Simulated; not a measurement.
# ZnS (F-43m): Cl_S, q = −1, part 2 of 2

Aim: the structure, spin and electronic states of Cl_S in ZnS (F-43m) with charge −1. The model is a cell of 54 host atoms with 1 S taken out and 1 Cl put in.

Plane-wave PAW DFT, r2SCAN; relaxation and single points of a defect supercell at fixed charge in a uniform background.

So far: The starting structure; Relaxation, r2SCAN.

## 3. Single point on the relaxed structure

Level of this step: plane-wave PAW DFT, r2SCAN; single point of a charged defect supercell on the structure relaxed with r2SCAN; PAW set soft_1.

The relaxed structure is kept and the sampling changed to a 2×2×2 shifted mesh. This run also reports how far each state near the gap is spread.

The sampling is now a 2×2×2 shifted mesh.

qm1.point/input.yaml reads:

```yaml
crystal:
  checkpoint: "../qm1.relax.run"
  host: checkpoint
total_charge: -1
basis:
  ecutwfc: 500
  xc_grid: 2
hamiltonian:
  xc: r2scan
  pseudopotentials: { kind: paw, paw: { folder: soft_1 } }
kpoints:
  mp_grid: { grid: [2, 2, 2], shift: [0.5, 0.5, 0.5] }
scf:
  occupations: { method: fermi_dirac, width: 0.01 }
  max_iter: 100
output:
  forces: true
  eigenvalues: true
  charged_corrections:
    epsilon: 6.09
    static_epsilon: 9.21
    defect_position: [0.25, 0.583333, 0.583333]
  eigenstates: { localisation: true }
  populations: true
  band_densities: [{ bands: [v1, v1] }, { bands: [c1, c1] }]
  write_density: true
  write_potential: true
  volumetric_format: npy
  elf: true
checkpoint:
  read: "../qm1.relax.run"
  write: "../qm1.point.run"
  compress: false
  write_wavefunctions: false
  write_every: 100000
```

Command:

```console
> dft run input.yaml --threads 4 --pin off --max-ram 15073MiB --backend cpu --events-out ev --progress --plain --runs-dir out
```

Numbers of over 12 decimals in the logs are rounded to 6 here.

What it wrote:

```text
[...]
crystal.checkpoint: the structure is that of <dir>, a `relax` run, at its step 4: its result, under r2scan at a charge of -1 e; 54 atoms read, 0 with a starting moment; crystal.structure_sha256 for this input is
[...]
Crystal: 54 atoms, lattice volume = 1057.178 Å³
Basis set: ecut = 500 eV, 26813 PW (Γ), exchange–correlation on 180×180×180 points (8 copies of the dense FFT grid, shifted against one another)
Bands: 298, of which v1, the nominal top of the filled ones, is band 244 counted from 1 (243 counted from 0)
Symmetry: 1 space group operations
[...]
k-points: 4 of 8 (time reversal used)
[...]
Stability of the state it starts from, as read at its close in the unpolarized treatment: not read negative (Ritz values of 1 − χ₀K, real part plus size of imaginary part, from 1.0 to 1.2, by its mixing steps under no symmetry)
[...]
SCF iter  17: F=-114469.485919 eV  HF=-114469.485919 eV  |F-HF|=3.91e-8  |Δ(HF+E_count)|=   1.11e-8  Δρ=1.38e-6  dr2=5.62e-8  dr2_τ=1.57e-10  ethr=2.05e-11  ⟨swp⟩=9.0  Hψ=7942  notcnv=0
SCF 1 converged in 17 iterations: F = -114469.485919 eV  dr2 = 5.62e-8
[...]
SCF converged after 17 iterations
Free energy (F): -114469.485919 eV
[...]
Internal energy: -114469.475328 eV  (E = F + TS)
E sigma→0 (E₀):  -114469.480624 eV
Entropy (-TS):   -0.010590 eV (-0.196 meV/atom)
Fermi energy:    9.357763 eV
[...]
--- Forces (eV/Å), atoms counted from 1 ---
  atom   1  Zn     0.02888894     0.03366800     0.03143614
  atom   2  S     -0.04645842    -0.04929523    -0.04917159
  [... 1 atom left out ...]
  atom   4  S     -0.06859762    -0.02012836    -0.07475795
  [... 3 atoms left out ...]
  atom   8  S     -0.07052845    -0.07154878    -0.02434585
  [... 1 atom left out ...]
  atom  10  Cl    -0.02459815    -0.02356178    -0.02183523
  [... 3 atoms left out ...]
  atom  14  S     -0.04300059    -0.09185323     0.00911766
  [... 2 atoms left out ...]
  atom  17  Zn    -0.03907343     0.09349470     0.08799273
  [... 8 atoms left out ...]
  atom  26  S     -0.09488912    -0.04935547     0.00978262
  [... 2 atoms left out ...]
  atom  29  Zn     0.08568430    -0.04327770     0.09617950
  [... 3 atoms left out ...]
  atom  33  Zn     0.09214836     0.09439620    -0.04134246
  [... 1 atom left out ...]
  atom  35  Zn    -0.01781996    -0.02133964    -0.01503787
  [... 10 atoms left out ...]
  atom  46  S     -0.02145219    -0.07601529    -0.07453942
  [... 8 atoms left out ...]
  max |Σ_I F_I| component: 3.37e-4 eV/Å
--- Charged-cell corrections in eV (Makov–Payne, q = -1.000 e, ε = 6.090 of the electrons, 9.210 with the ions) ---
[...]
E_corr1          = +0.335193  (monopole, q²α_M/2εL)
  F Makov-Payne    = n/a  (the rows are of the electrons' constant alone; dft place-levels tells what screens the charge)
[...]
--- Band table (eV) ---
[...]
[... further k-points left out ...]
--- Löwdin populations: 54 sites ---
  site symbol       q [e]
     0     Zn     10.6988
     1      S      7.1461
  [... 1 atom left out ...]
     3      S      7.1438
  [... 3 atoms left out ...]
     7      S      7.1437
  [... 1 atom left out ...]
     9     Cl      7.6331
  [... 3 atoms left out ...]
    13      S      7.1418
  [... 2 atoms left out ...]
    16     Zn     10.7644
  [... 8 atoms left out ...]
    25      S      7.1419
  [... 2 atoms left out ...]
    28     Zn     10.7643
  [... 3 atoms left out ...]
    32     Zn     10.7644
  [... 1 atom left out ...]
    34     Zn     10.7517
  [... 10 atoms left out ...]
    45      S      7.1437
  [... 8 atoms left out ...]
  spilling = 0.011155 (of n_electrons = 488.000000)
--- Band densities, each state counted as filled ---
  window                                       electrons  max residual (eV)  cut levels
  bands: [v1, v1]                               2.000000             3.1e-9           0
  bands: [c1, c1]                               2.000000             1.0e-5           0
```

Elapsed: 5.2 min, on 4 threads of Arm Neoverse V1, shared host; peak memory 7.2 GiB.

The column dr2 measures how far the density is from self-consistency, as an energy; F and HF (Harris–Foulkes) agree once it is small.

Under r2SCAN at a 2×2×2 shifted mesh the largest force component on this structure is 0.10 eV/Å.

From eigenstates.tsv, first k-point; energies on the run's zero. The participation number counts the atoms that a state is spread over, of 54; bands count from 0.

```
spin  band  energy (eV)  occupation  participation  largest share on  share
both   239        5.061        2.00           40.7               S36   0.04
both   240        5.062        2.00           40.7               S36   0.04
both   241        5.472        2.00           39.1               S32   0.04
both   242        5.473        2.00           39.1               S54   0.04
both   243        8.612        2.00           50.0              Zn17   0.03
both   244        9.332        1.86           38.9              Zn17   0.06
both   245        9.514        0.00           43.9              Zn35   0.05
both   246        9.607        0.00           38.1              Zn45   0.05
both   247        9.774        0.00           44.2              Zn35   0.07
both   248        9.780        0.00           47.8              Zn29   0.04
both   249        9.780        0.00           47.8              Zn17   0.04
```

Löwdin populations of the atoms near the centre, and their excess over far atoms of the same element, which can also hold differences between inequivalent host sites (the log counts sites from 0):

```
atom  distance from the centre (Å)  electrons  excess
Cl10                          0.01      7.633       -
Zn33                          2.51     10.764   0.062
Zn17                          2.51     10.764   0.062
Zn29                          2.51     10.764   0.061
Zn35                          2.51     10.752   0.049
  S8                          3.81      7.144  -0.002
 S46                          3.81      7.144  -0.002
  S4                          3.82      7.144  -0.002
```

Electrostatic potential energy in the ac plane at fractional y = 0.583, through the centre, with atoms of S and Cl within 0.45 Å of it. With pseudopotentials it is smooth inside the atoms' cores, unlike the true potential.

Ten even steps from '0' (-36 eV) to '9' (11 eV), each cell a mean:
```
87788610268877884113787788720148
89999611116899985011279999830103
79999951003899998300058999972001
79999997435899999863368999998534
89999999988899999998889999999988
89999999998889999999878999999988
57899999987568999999755799999986
66899877898657888778864579877887
88898621268888885113787788731158
89999710015999985011279999830104
79999951002899998410058999972001
79999997435899999863368999998534
89999999988999999998889999999988
88999999998999999999888999999998
56899999987679999999755799999987
54689877887557888778864579877888
87788611268767885113787788730158
89999611116899985011179999830103
79999951003899998400058999972001
79999997435899999864368999998534
89999999988999999998889999999988
88999999988899999999888999999988
55899999986468999999755799999987
54688877887447888788864579877888
```
Columns run along a (11.4 Å; values clipped at the 3rd and 97th percentile), rows up along c (11.4 Å). Atoms in or near the plane, at fractional coordinates: S at (0.25, 0.25), Cl at (0.25, 0.58), S at (0.25, 0.92), S at (0.59, 0.25), S at (0.59, 0.58), S at (0.58, 0.92), S at (0.92, 0.25), S at (0.92, 0.58), S at (0.92, 0.92).

Valence density in the ac plane at fractional y = 0.583, through the centre, with atoms of S and Cl within 0.45 Å of it. It is the smooth field of the valence electrons, not physical close to the nuclei.

Ten even steps from '_' (0.0 e/Å³) to '@' (1.6 e/Å³), each cell a mean:
```
::......::++******==::::::....--********==::::::..::==******++--
::..____..==**----**==::..__..::++**::==**--..____..--**++::++**
--..______..==++==****::________::++++==**++::______..--++++++**
--..________..--++**++::..________::==****==::__________::==**++
::..____________..::::::____________..::--::..____________..::--
....______________........______________..::..______________..::
--::..______________..::::..__________....----::..__________..::
::::......::====::....::::::..::------::..::==--::..::------::::
........::++@@@@%%++::........--++******==::::::..::==******++--
::..____..==@@##**@@++..______::++**--==**--..____..--**++::++++
--..______..++@@%%@@%%--________::++++==**++::______..--++==++**
--..________..--##%%**::__________::==****==::________..::++****
::..____________..::::..____________..::--::..____________..::--
....________________....________________..::..______________....
--::..____________....::..______________..----....__________..::
----::..::::----::..::----::..::------::..::----....::------::::
::::....::++******==::::::::::--++******==::::::..::==******++--
::..____..==**----**==::......::++**--==**--..____..--**++::++**
--..______..==++==++**::..______::++++==**++::______..--++==++**
--..________..--++**++::..________..==****==::__________::==****
::..____________..::::..____________..::--::..____________..::--
::..______________..::....______________..::..______________....
--::..____________..::--::..__________....----::..__________..::
----::..::------::::::----::..::------::..::==--::..::----::::::
```
Columns run along a (11.4 Å), rows up along c (11.4 Å). Atoms in or near the plane, at fractional coordinates: S at (0.25, 0.25), Cl at (0.25, 0.58), S at (0.25, 0.92), S at (0.59, 0.25), S at (0.59, 0.58), S at (0.58, 0.92), S at (0.92, 0.25), S at (0.92, 0.58), S at (0.92, 0.92).

ELF in the ac plane at fractional y = 0.583, through the centre, with atoms of S and Cl within 0.45 Å of it. It is the smooth field of the valence electrons, not physical close to the nuclei.

Values, 13 rows by 16 columns, each cell a mean:
```
0.37 0.19 0.74 0.52 0.59 0.53 0.17 0.52 0.72 0.44 0.68 0.23 0.30 0.81 0.40 0.70
0.70 0.17 0.39 0.66 0.50 0.77 0.31 0.21 0.68 0.47 0.72 0.53 0.13 0.55 0.57 0.60
0.51 0.16 0.04 0.28 0.56 0.53 0.25 0.04 0.16 0.49 0.58 0.40 0.07 0.08 0.37 0.56
0.16 0.13 0.30 0.36 0.19 0.15 0.16 0.28 0.43 0.29 0.16 0.15 0.21 0.43 0.36 0.18
0.24 0.15 0.68 0.79 0.73 0.31 0.15 0.52 0.77 0.66 0.51 0.17 0.32 0.82 0.63 0.64
0.66 0.16 0.46 0.72 0.58 0.76 0.21 0.36 0.71 0.24 0.70 0.46 0.20 0.71 0.35 0.51
0.66 0.18 0.06 0.41 0.71 0.70 0.25 0.05 0.34 0.70 0.78 0.52 0.07 0.19 0.61 0.77
0.19 0.14 0.21 0.22 0.16 0.16 0.13 0.18 0.23 0.20 0.20 0.18 0.14 0.23 0.21 0.19
0.16 0.19 0.70 0.75 0.62 0.22 0.17 0.51 0.77 0.70 0.33 0.15 0.31 0.77 0.72 0.47
0.52 0.18 0.67 0.46 0.38 0.67 0.21 0.43 0.70 0.22 0.72 0.34 0.26 0.78 0.26 0.59
0.71 0.18 0.21 0.65 0.71 0.78 0.34 0.11 0.53 0.69 0.79 0.56 0.09 0.37 0.69 0.74
0.32 0.13 0.08 0.16 0.32 0.34 0.19 0.08 0.11 0.27 0.35 0.27 0.10 0.09 0.21 0.34
0.15 0.19 0.58 0.64 0.40 0.16 0.15 0.43 0.66 0.51 0.19 0.15 0.28 0.65 0.60 0.28
```
Columns run along a (11.4 Å), rows up along c (11.4 Å). Atoms in or near the plane, at fractional coordinates: S at (0.25, 0.25), Cl at (0.25, 0.58), S at (0.25, 0.92), S at (0.59, 0.25), S at (0.59, 0.58), S at (0.58, 0.92), S at (0.92, 0.25), S at (0.92, 0.58), S at (0.92, 0.92).

From the caveats of place-levels on the r2SCAN run of this state at a 2×2×2 shifted mesh, each cut to its opening words:

- charge −1: how wide its charge is, is not read beside other atoms or cores, and a band state would take no correction
- charge −1: a band-filling correction moves a carrier to the host's band edge, which changes its energy by -1.664 eV

## 4. Outcome

* charge: −1
* total moment: none, the run has no spin polarisation
* energy gained in the first finished relaxation of this state as set up: 0.81 eV, from the randomly displaced start
* largest displacement from the ideal sites: 0.18 Å
* neighbours of Cl10: Zn 2.50, Zn 2.51, Zn 2.51, Zn 2.51, S 3.81, S 3.81, S 3.81, S 3.82, S 3.82, S 3.82, S 3.82, S 3.82, S 3.82, S 3.83 Å
* move of Cl10 off its site: 0.01 Å
* states at the filling edge: filled in part

In words: At charge −1 the cell relaxes by 0.81 eV from its start (a figure that depends in part on that start) in its first finished relaxation; after the last one (r2SCAN) atoms stand up to 0.18 Å from the ideal sites. place-levels (r2SCAN) holds charge −1 at 0 μB (lowest) and 2 μB (0.22 eV over the lowest), and puts (0/−1) at 2.70 eV (with band filling) (no change of the lowest state) above the valence top, with a gap of 2.70 eV. The energy fell by 0.814 eV from the randomly displaced start; against the sites as typed, Zn35 ends farthest off, by 0.18 Å, once the mean shift is taken out. Against a neutral run at the same places, place-levels reads the difference in charge as wide (2.81 Å where it is widest against the cell, wide from 1.62 Å); the carrier so read can be that of either run. Under r2SCAN at a 2×2×2 shifted mesh, some levels at the filling edge are filled in part, under a smearing of 0.01 eV. Under r2SCAN at a 2×2×2 shifted mesh, the place-levels run that reads this state adds a band-filling term of -1.66 eV, which it does where it finds carriers beyond a band edge of the host. Limits: r2SCAN makes the gap too small and tends to spread out bound carriers.

[Logs are printed without paths, hosts, clocks, repeated set-up lines and the standing remarks that a program may print on its own settings, such as how far it seeks lower states.]

[Hosts, paths, dates, database ids (printed as entryN), source tags and the programs' standing remarks are cut or masked in the printed files.]

[A defect's name tells the site on which it was built; relaxed atoms can leave that site.]

[For some hosts the program warned that the k-mesh of the response run may be too coarse for force constants and the static dielectric constant; such warnings are not shown here.]
